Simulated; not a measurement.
# Ti5Te4 (I4/m), supercell: what relaxation changes, and what the functional changes

Aim: a relaxed structure, and a measure of how much its gap and residual forces hang on the functional.

Calculated with an electronic-structure code; Kohn-Sham DFT, PBE, PAW, plane waves; other functionals as single points.

## (1) Starting point

The cell holds 72 atoms: 40 Ti and 32 Te. Cell: a = 10.164 Å, b = 10.164 Å, c = 15.088 Å, α = 90.0°, β = 90.0°, γ = 90.0°. Ti5Te4 (I4/m, entry of the Crystallography Open Database) (cell 10.16, 10.16, 3.772, 90, 90, 90), 1 x 1 x 4 conventional cells; every coordinate displaced by a Gaussian of 0.05 A.

## (2) The script

ASE makes the structure inside the script; the seeds are typed, so the same atoms come back each time. The cell is 10.1 Å or more across in its periodic directions, and the Γ point alone is taken as a first sampling. A smearing of 0.05 eV is typed, for levels that come near the Fermi level; it changes nothing where a wide gap is open. No cutoff is typed, so the potentials' recommended one is used (420 eV, 500 eV under r2SCAN). Relaxations have a force tolerance of 0.05 eV/Å and at most 57 steps, at fixed cell. Other functionals then run as single points, where residual forces and pressure hint at how far their own minimum lies, scaled by the stiffness.

The input, relax_and_compare.py:

```python
import time
import warnings
import numpy as np
from ase.neighborlist import neighbor_list
from ase.spacegroup import crystal
import dft as az

warnings.simplefilter("ignore", az.DeckWarning)
u = crystal(['Ti', 'Ti', 'Te'], [[0, 0, 0], [0.3144, 0.6248, 0], [0.0589, 0.7203, 0]],
            spacegroup=87, setting=1, cellpar=[10.164, 10.164, 3.772, 90, 90, 90])
atoms = u.repeat([1, 1, 4])
atoms.rattle(0.05, seed=30359)
atoms.wrap()
bond_cut = {('Ti', 'Te'): 3.49}  # longest bond (A)
print(atoms.get_chemical_formula(), "-", len(atoms), "atoms; cell", atoms.cell.cellpar().round(3))

def setup(atoms):
    return (
        az.Crystal.from_ase(atoms)
        .calculation()
        .functional("pbe")
        .kpoints(1, 1, 1)
        .occupations("gaussian", width=0.05)
    )

def relaxed(atoms):
    steps = []
    calc = setup(atoms).relax(force_tolerance=0.05, max_steps=57).forces()
    keep = lambda event: steps.append(event["data"]) if event["event"] == "relax_step" and event["data"].get("accepted", True) else None
    try:
        az.Session.from_yaml(calc.to_yaml()).plan(threads=4).execute(on_event=keep)
    except az.NonConvergedError as error:
        print("relaxation stopped at the step limit:", str(error).split(". ")[0])
    final = atoms.copy()
    if steps[-1].get("cell"):
        final.set_cell(steps[-1]["cell"]["cell_ang"])
    final.positions = steps[-1]["positions_ang"]
    print(f"{len(steps)} steps, energy change {steps[-1]['lagrangian_ev'] - steps[0]['lagrangian_ev']:+.3f} eV, largest force component {steps[-1]['allowed_force_max_ev_ang']:.3f} eV/A", flush=True)
    return final

def gap_of(report):
    e = np.concatenate(report["eigenvalues_ev"]); f = np.concatenate(report["occupations"])
    f = f / f.max()  # a half-filled level counts on both sides, so the gap is then zero
    return e[f > 0.3].max(), e[f < 0.7].min()

free = atoms.copy()
free.set_constraint()
before = setup(free).forces().band_table().stress().run(threads=4).report
start = time.time()
final = relaxed(atoms)
final.set_constraint()
print(f"relaxation took {time.time() - start:.0f} s; cell now", final.cell.cellpar().round(3))
after = setup(final).forces().band_table().stress().run(threads=4).report
print("              F (eV/atom)  largest force  gap (eV)  P (GPa)")
for name, r in (("as built", before), ("relaxed", after)):
    homo, lumo = gap_of(r)
    print(f"{name:12s} {r['free_energy_ev'] / len(atoms):12.5f} {np.linalg.norm(r['forces_ev_ang'], axis=1).max():14.3f} {max(lumo - homo, 0):9.3f} {np.trace(r['stress_gpa']) / 3:8.2f}")

def bonds(a):
    i, j, d = neighbor_list("ijd", a, bond_cut)
    pair = np.array(["-".join(sorted(p)) for p in zip(np.array(a.symbols)[i], np.array(a.symbols)[j])])
    return {str(p): (int((pair == p).sum() // 2), round(float(d[pair == p].mean()), 3), round(float(d[pair == p].std()), 3)) for p in sorted(set(pair))}

print("bonds as built (count, mean, spread):", bonds(atoms))
print("bonds relaxed:                       ", bonds(final))
print("other functionals on the relaxed geometry")
print("    functional  rms force (eV/A)  gap (eV)  P (GPa)  time (s)")
for xc, vdw in [("r2scan", None), ("lda", None), ("rpbe", None)]:
    start = time.time()
    try:
        r = setup(final).functional(xc, dispersion=vdw or 'none').forces().band_table().stress().run(threads=4).report
    except az.DftError as error:
        print(xc, 'failed:', str(error)[:110])
        continue
    homo, lumo = gap_of(r)
    print(f"{xc + ('+' + vdw if vdw else ''):>14s} {np.sqrt(np.mean(np.square(r['forces_ev_ang']))):17.3f} {max(lumo - homo, 0):9.3f} {np.trace(r['stress_gpa']) / 3:8.2f} {time.time() - start:9.1f}", flush=True)
```

Run with:

```bash
$ python relax_and_compare.py
```

The log of the run:

```text
Te32Ti40 - 72 atoms; cell [10.164 10.164 15.088 90.    90.    90.   ]
4 steps, energy change -2.099 eV, largest force component 0.019 eV/A
relaxation took 71 s; cell now [10.164 10.164 15.088 90.    90.    90.   ]
              F (eV/atom)  largest force  gap (eV)  P (GPa)
as built      -4491.56842          1.542     0.000     0.88
relaxed       -4491.59757          0.025     0.079    -0.67
bonds as built (count, mean, spread): {'Te-Ti': (192, 2.814, 0.081)}
bonds relaxed:                        {'Te-Ti': (192, 2.825, 0.048)}
other functionals on the relaxed geometry
    functional  rms force (eV/A)  gap (eV)  P (GPa)  time (s)
        r2scan             0.070     0.000    -1.31      66.9
           lda             0.138     0.083    -7.19      24.3
          rpbe             0.041     0.073     1.71      25.1
```

It took 4 min on 4 threads of Intel Xeon Platinum 8259CL at 2.50GHz (Skylake/Cascade Lake), shared host; peak memory 5.1 GiB.

## (3) Analysis

The atoms that moved most (Å):

```tsv
atom	dx	dy	dz	length
Ti27	-0.128	0.010	-0.078	0.150
Ti57	0.133	-0.063	0.018	0.148
Te33	-0.074	-0.107	0.067	0.147
Ti6	0.113	0.028	-0.089	0.146
Ti46	0.097	0.095	-0.033	0.140
Te15	-0.034	-0.008	0.131	0.136
Ti7	0.053	0.039	0.115	0.133
Te16	0.108	-0.060	0.031	0.128
```

These labels count atoms from 1, where the script counts from 0.

## (4) What came out

```yaml
energy_gained_by_relaxing: 29.2 meV/atom
largest_force: 1.5 → 0.025 eV/Å
pressure: 0.88 → -0.67 GPa
residual_force_on_the_relaxed_geometry: 0.041 eV/Å (RPBE) to 0.14 eV/Å (LDA)
pressure_under_the_other_functionals: -7.2 GPa (LDA) to 1.7 GPa (RPBE), against -0.7 GPa for the relaxing one
```

Relaxing lowers the energy by 29.2 meV/atom over 4 accepted steps, the start counted, which includes undoing the random displacements of the start. Mean bond lengths within the typed cutoffs (spread in brackets): Te-Ti 2.814 (0.081) → 2.825 (0.048) Å. On that geometry LDA leaves the largest residual forces, 0.14 eV/Å r.m.s. against 0.0067 for the functional that relaxed it. Bands overlap or touch in every run, so the cell is a metal at this level and any non-zero gap printed is a spacing between sampled levels. A metal needs a dense mesh, and this one wasn't tested. The library's default PAW files were made with PBE and serve all functionals here, which enters the differences, as does r2SCAN's higher cutoff. The k-sampling is coarse for a crystal this narrow and wasn't tested: pressures can be off by a GPa or more, gaps can be off by tenths of an eV or more and small forces by their own size; differences on the same mesh are the more reliable part, a hybrid's apart.

[Logs are printed without paths, hosts, clocks, repeated set-up lines and the standing remarks that a program may print on its own settings, such as how far it seeks lower states.]

[Hosts, paths, dates, database ids (printed as entryN), source tags and the programs' standing remarks are cut or masked in the printed files.]

[Scripts of this kind were picked in part by their result: those with far moves, changed bonds, near-zero gaps or large misses at database cells are mostly left out.]
